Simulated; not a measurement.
# Ga_i (6-fold void) in AlGaN2 (P3m1), charge +1, part 2 of 2

One charge state (+1) of a self-interstitial in AlGaN2 (P3m1), run in a cell of 72 host atoms with 1 Ga put in.

Plane-wave PAW DFT, PBEsol; relaxation and single points of a defect supercell at fixed charge in a uniform background.

So far: Starting point; Relaxing the atoms, PBEsol.

### 3. Levels and charges at this geometry

Level of this step: plane-wave PAW DFT, PBEsol; single point of a charged defect supercell on the structure relaxed with PBEsol.

Defect states can disperse in a cell of this size, so the energy is taken again at a 2×2×2 shifted mesh, on the relaxed structure. This run also reports how far each state near the gap is spread.

The sampling is now a 2×2×2 shifted mesh.

qp1.point/input.yaml

```yaml
crystal:
  checkpoint: "../qp1.relax.run"
  host: checkpoint
total_charge: 1
basis:
  ecutwfc: 420
  xc_grid: 2
hamiltonian:
  xc: pbesol
kpoints:
  mp_grid: { grid: [2, 2, 2], shift: [0.5, 0.5, 0.5] }
scf:
  occupations: { method: fermi_dirac, width: 0.01 }
  max_iter: 80
output:
  forces: true
  eigenvalues: true
  charged_corrections:
    epsilon: [5.11, 5.11, 5.28]
    static_epsilon: [9.11, 9.11, 10.27]
    defect_position: [0.111111, 0.222222, 0.152244]
  eigenstates: { localisation: true }
  populations: true
  band_densities: [{ bands: [v1, v1] }, { bands: [c1, c1] }]
  write_density: true
  write_potential: true
  volumetric_format: npy
  elf: true
checkpoint:
  read: "../qp1.relax.run"
  write: "../qp1.point.run"
  compress: false
  write_wavefunctions: false
  write_every: 100000
```

Command:

```console
$ dft run input.yaml --threads 4 --pin off --max-ram 7536MiB --backend cpu --events-out ev --progress --plain --runs-dir out
```

Numbers of over 12 decimals in the logs are rounded to 6 here.

What it wrote:

```text
[...]
crystal.checkpoint: the structure is that of <dir>, a `relax` run, at its step 11: its result, under pbesol at a charge of 1 e; 73 atoms read, 0 with a starting moment; crystal.structure_sha256 for this input is
[...]
Crystal: 73 atoms, lattice volume = 786.622 Å³
Basis set: ecut = 420 eV, 15335 PW (Γ), exchange–correlation on 128×128×144 points (8 copies of the dense FFT grid, shifted against one another)
Bands: 313, of which v1, the nominal top of the filled ones, is band 240 counted from 1 (239 counted from 0)
Symmetry: 1 space group operations
[...]
k-points: 4 of 8 (time reversal used)
[...]
iter 1 solved again at ethr=6.02e-6 eV; its pass at ethr=3.10e-3 eV (dr2=2.89e-2 eV) is discarded
[...]
SCF iter   7: F=-94264.615928 eV  HF=-94264.615928 eV  |F-HF|=1.01e-7  |Δ(HF+E_count)|=   1.39e-8  Δρ=2.67e-6  dr2=4.40e-8  ethr=2.08e-11  ⟨swp⟩=12.2  Hψ=8632  notcnv=0
SCF 1 converged in 7 iterations: F = -94264.615928 eV  dr2 = 4.40e-8
[...]
SCF converged after 7 iterations
Free energy (F): -94264.615928 eV
[...]
Internal energy: -94264.615928 eV  (E = F + TS)
E sigma→0 (E₀):  -94264.615928 eV
Fermi energy:    11.406222 eV
[...]
--- Forces (eV/Å), atoms counted from 1 ---
  atom   1  Al     0.02341357    -0.02284698     0.01889630
  atom   2  Ga     0.01042163    -0.01272031     0.00534671
  atom   3  N     -0.06483973     0.03315541    -0.02968374
  atom   4  N      0.00740786     0.01980983    -0.00708903
  atom   5  Al     0.03881236    -0.01254473     0.00325585
  [... 4 atoms left out ...]
  atom  10  Ga     0.01186867     0.04762525     0.06464521
  atom  11  N     -0.04261783     0.00695784    -0.08066221
  [... 1 atom left out ...]
  atom  13  Al     0.01272372    -0.00866120    -0.01544663
  [... 36 atoms left out ...]
  atom  50  Ga    -0.00803757    -0.03730113     0.01226707
  atom  51  N     -0.00897273     0.06908056     0.01314306
  [... 21 atoms left out ...]
  atom  73  Ga     0.01073407    -0.06588408    -0.01809368
  max |Σ_I F_I| component: 1.14e-4 eV/Å
[...]
F Makov-Payne    = n/a  (the rows are of the electrons' constant alone; dft place-levels tells what screens the charge)
[...]
--- Band table (eV) ---
[...]
[... further k-points left out ...]
--- Löwdin populations: 73 sites ---
  site symbol       q [e]
     0     Al      1.8885
     1     Ga     12.2604
     2      N      5.8556
     3      N      5.7754
     4     Al      1.8893
  [... 4 atoms left out ...]
     9     Ga     12.3670
    10      N      5.9086
  [... 1 atom left out ...]
    12     Al      1.8776
  [... 36 atoms left out ...]
    49     Ga     12.2602
    50      N      5.8566
  [... 21 atoms left out ...]
    72     Ga     12.6759
  spilling = 0.003942 (of n_electrons = 480.000000)
--- Band densities, each state counted as filled ---
  window                                       electrons  max residual (eV)  cut levels
  bands: [v1, v1]                               2.000000             2.6e-9           0
  bands: [c1, c1]                               2.000000             2.9e-4           0
```

It took 100 s on 4 threads of Arm Neoverse V1, shared host; peak memory 4.4 GiB; 6.4 min of CPU time.

Under PBEsol at a 2×2×2 shifted mesh the largest force component on this structure is 0.08 eV/Å.

From eigenstates.tsv, first k-point; energies on the run's zero. The participation number counts the atoms that a state is spread over, of 73; bands count from 0.

```
spin  band  energy (eV)  occupation  participation  largest share on  share
both   234        8.176        2.00           37.3               N64   0.06
both   235        8.231        2.00           37.5               N40   0.06
both   236        8.267        2.00           39.5               N16   0.05
both   237        8.367        2.00           34.2               N40   0.06
both   238        8.454        2.00           41.8               N12   0.04
both   239       10.510        2.00            9.0              Ga73   0.23
both   240       12.526        0.00           25.9              Ga10   0.10
both   241       12.880        0.00           28.0              Ga73   0.12
both   242       13.013        0.00           62.1              Ga73   0.03
both   243       13.439        0.00           55.4              Ga50   0.04
both   244       13.481        0.00           57.5              Al37   0.03
```

Under PBEsol at the first k-point of a 2×2×2 shifted mesh, the highest filled state is spread over 9 of 73 atoms, and the lowest empty one, 2.02 eV above it, is spread over 26 of 73 atoms.

Löwdin populations of the atoms near the centre, and their excess over far atoms of the same element, which can also hold differences between inequivalent host sites (the log counts sites from 0):

```
atom  distance from the centre (Å)  electrons  excess
Ga73                          0.47     12.676   0.420
 N51                          2.03      5.857   0.000
  N3                          2.03      5.856  -0.001
Ga50                          2.18     12.260   0.004
 Ga2                          2.18     12.260   0.004
 N11                          2.35      5.909   0.052
Ga10                          2.37     12.367   0.111
 Al5                          2.47      1.889  -0.004
```

Smooth density of the highest filled band in the ac plane at fractional y = 0.222, through the centre, with atoms of Ga within 0.45 Å of it.

Values in Å⁻³, 13 rows by 16 columns, each cell a mean:
```
0.00 0.00 0.00 0.00 0.00 0.00 0.00 0.00 0.00 0.00 0.00 0.00 0.00 0.00 0.00 0.00
0.00 0.00 0.00 0.00 0.00 0.00 0.00 0.00 0.00 0.00 0.00 0.00 0.00 0.00 0.00 0.00
0.00 0.00 0.00 0.00 0.00 0.00 0.00 0.00 0.00 0.00 0.00 0.00 0.00 0.00 0.00 0.00
0.00 0.00 0.00 0.00 0.00 0.00 0.00 0.00 0.00 0.00 0.00 0.00 0.00 0.00 0.00 0.00
0.00 0.00 0.00 0.00 0.00 0.00 0.00 0.00 0.00 0.00 0.00 0.00 0.00 0.00 0.00 0.00
0.00 0.00 0.00 0.00 0.00 0.00 0.00 0.00 0.00 0.00 0.00 0.00 0.00 0.00 0.00 0.00
0.00 0.00 0.00 0.00 0.00 0.00 0.00 0.00 0.00 0.00 0.00 0.00 0.00 0.00 0.00 0.00
0.00 0.00 0.00 0.00 0.00 0.01 0.01 0.00 0.00 0.00 0.00 0.00 0.00 0.01 0.01 0.00
0.00 0.00 0.00 0.00 0.01 0.00 0.00 0.00 0.00 0.00 0.00 0.00 0.00 0.00 0.00 0.01
0.02 0.07 0.06 0.02 0.00 0.00 0.00 0.00 0.00 0.00 0.00 0.00 0.00 0.00 0.00 0.00
0.07 0.15 0.14 0.06 0.00 0.00 0.00 0.00 0.00 0.00 0.00 0.00 0.00 0.00 0.00 0.01
0.02 0.03 0.03 0.01 0.00 0.00 0.00 0.00 0.00 0.00 0.00 0.00 0.00 0.00 0.00 0.00
0.00 0.00 0.00 0.00 0.00 0.00 0.00 0.00 0.00 0.00 0.00 0.00 0.00 0.00 0.00 0.00
```
Columns run along a (9.4 Å), rows up along c (10.2 Å). Atoms in or near the plane, at fractional coordinates: Ga at (0.14, 0.13).

Smooth density of the lowest empty band in the ac plane at fractional y = 0.222, through the centre, with atoms of Ga within 0.45 Å of it.

Ten even steps from '0' (0.02 × 1e-2 Å⁻³) to '9' (2.55 × 1e-2 Å⁻³), each cell a mean:
```
01111000133321000012333210
00000011233221000012233321
00000000112110000001122110
00000000000000000000000000
00000000000000000000000000
00000000000000000000000000
00000000000000000000000000
00000000000000000000000000
00000000000000000000000000
00000000000000000000000000
00000000000000000000000000
00000000000000000000000000
00000000011100000000011000
00000000111100000000111100
00000001221100000000012210
00000001221000000000001220
11000000000000000000000000
34333321000000000000011112
78876532211110000000112234
79977521111110000000111123
37646300000000000000000000
04885101000000000000000011
02663011000000000000000011
01221000011210000001221000
```
Columns run along a (9.4 Å), rows up along c (10.2 Å). Atoms in or near the plane, at fractional coordinates: Ga at (0.14, 0.13).

Electrostatic potential energy in the ac plane at fractional y = 0.222, through the centre, with atoms of Ga within 0.45 Å of it. With pseudopotentials it is smooth inside the atoms' cores, unlike the true potential.

Values in eV, 13 rows by 16 columns, each cell a mean:
```
 9 11 11  9  4  5  9 11 10  6  6 10 11  9  4  4
12 13 13 11 10 10 12 13 12 11 11 12 13 12 10 10
10 12 12  9  5  8 12 13 10  4  5 11 13 12  7  5
 9 12 11  8  3  7 11 12  9  3  4 10 12 11  6  4
11 13 13 11 10 10 12 13 12 10 11 12 13 12 10 10
10 12 12  9  4  6 11 12 11  7  7 11 12 11  6  4
 8 12 12  8  2  5 10 11  9  2  3  9 11 10  4  2
12 12 12 12 10 11 12 13 11  9  9 11 13 12 11 10
11 12 12 10  6  8 12 13 12  9  9 12 13 12  8  7
 8 10 10  7  1  5 11 12  9  2  3 10 12 10  4  1
 4  0  0  4  8 10 12 12 11  7  8 11 12 11  9  8
 3 -1 -1  3  9 12 13 13 12 10 10 12 13 13 11  9
 8  5  5  7  5  7 11 12  9  3  3 10 12 11  7  5
```
Columns run along a (9.4 Å; values clipped at the 3rd and 97th percentile), rows up along c (10.2 Å). Atoms in or near the plane, at fractional coordinates: Ga at (0.14, 0.13).

From the caveats of place-levels on the PBEsol run of this state at a 2×2×2 shifted mesh, each cut to its opening words:

- charge +1: it parts from the run at its places by a charge that spreads by about 2.5 Å along one vector (1.4 Å or more is wide), by its potential at epsilon [5.11, 5.11, [...]
- charge +1: its displacements don't fall off away from the defect: farther atoms stand 0.044 Å off the host's places

### 4. Summary of results

```
charge                                                                 : +1
total moment                                                           : none, the run has no spin polarisation
energy gained in the first finished relaxation of this state as set up : 5.08 eV, from the start as set up
largest displacement from the places given at the start                : 0.65 Å
neighbours of Ga73                                                     : N 1.90, N 2.14, N 2.14, Ga 2.26, Al 2.43, Al 2.43 Å
highest filled state at the first k-point                              : spread over 9 of 73 atoms
lowest empty state at the first k-point                                : 2.02 eV above it, spread over 26 of 73 atoms
```

At charge +1 the cell relaxes by 5.08 eV from its start (a figure that depends in part on that start) in its first finished relaxation; after the last one (PBEsol) atoms stand up to 0.65 Å from the places given at the start; at the first k-point the highest filled state is spread over 9 of 73 atoms and the lowest empty one lies 2.02 eV above it. place-levels (PBEsol) holds charge +1 at 0 μB, and puts (+2/+1) at 1.39 eV and (+1/0) at 3.19 eV (with band filling) above the valence top, with a gap of 2.82 eV. The energy fell by 5.083 eV from the randomly displaced start; against the sites as typed, Ga10 ends farthest off, by 0.65 Å, once the mean shift is taken out. Against a neutral run at the same places, place-levels reads the difference in charge as wide (2.48 Å where it is widest against the cell, wide from 1.42 Å); the carrier so read can be that of either run. Limits: PBEsol makes the gap too small and tends to spread out bound carriers.

[Logs are printed without paths, hosts, clocks, repeated set-up lines and the standing remarks that a program may print on its own settings, such as how far it seeks lower states.]

[Hosts, paths, dates, database ids (printed as entryN), source tags and the programs' standing remarks are cut or masked in the printed files.]

[A defect's name tells the site on which it was built; relaxed atoms can leave that site.]

[For some hosts the program warned that the k-mesh of the response run may be too coarse for force constants and the static dielectric constant; such warnings are not shown here.]
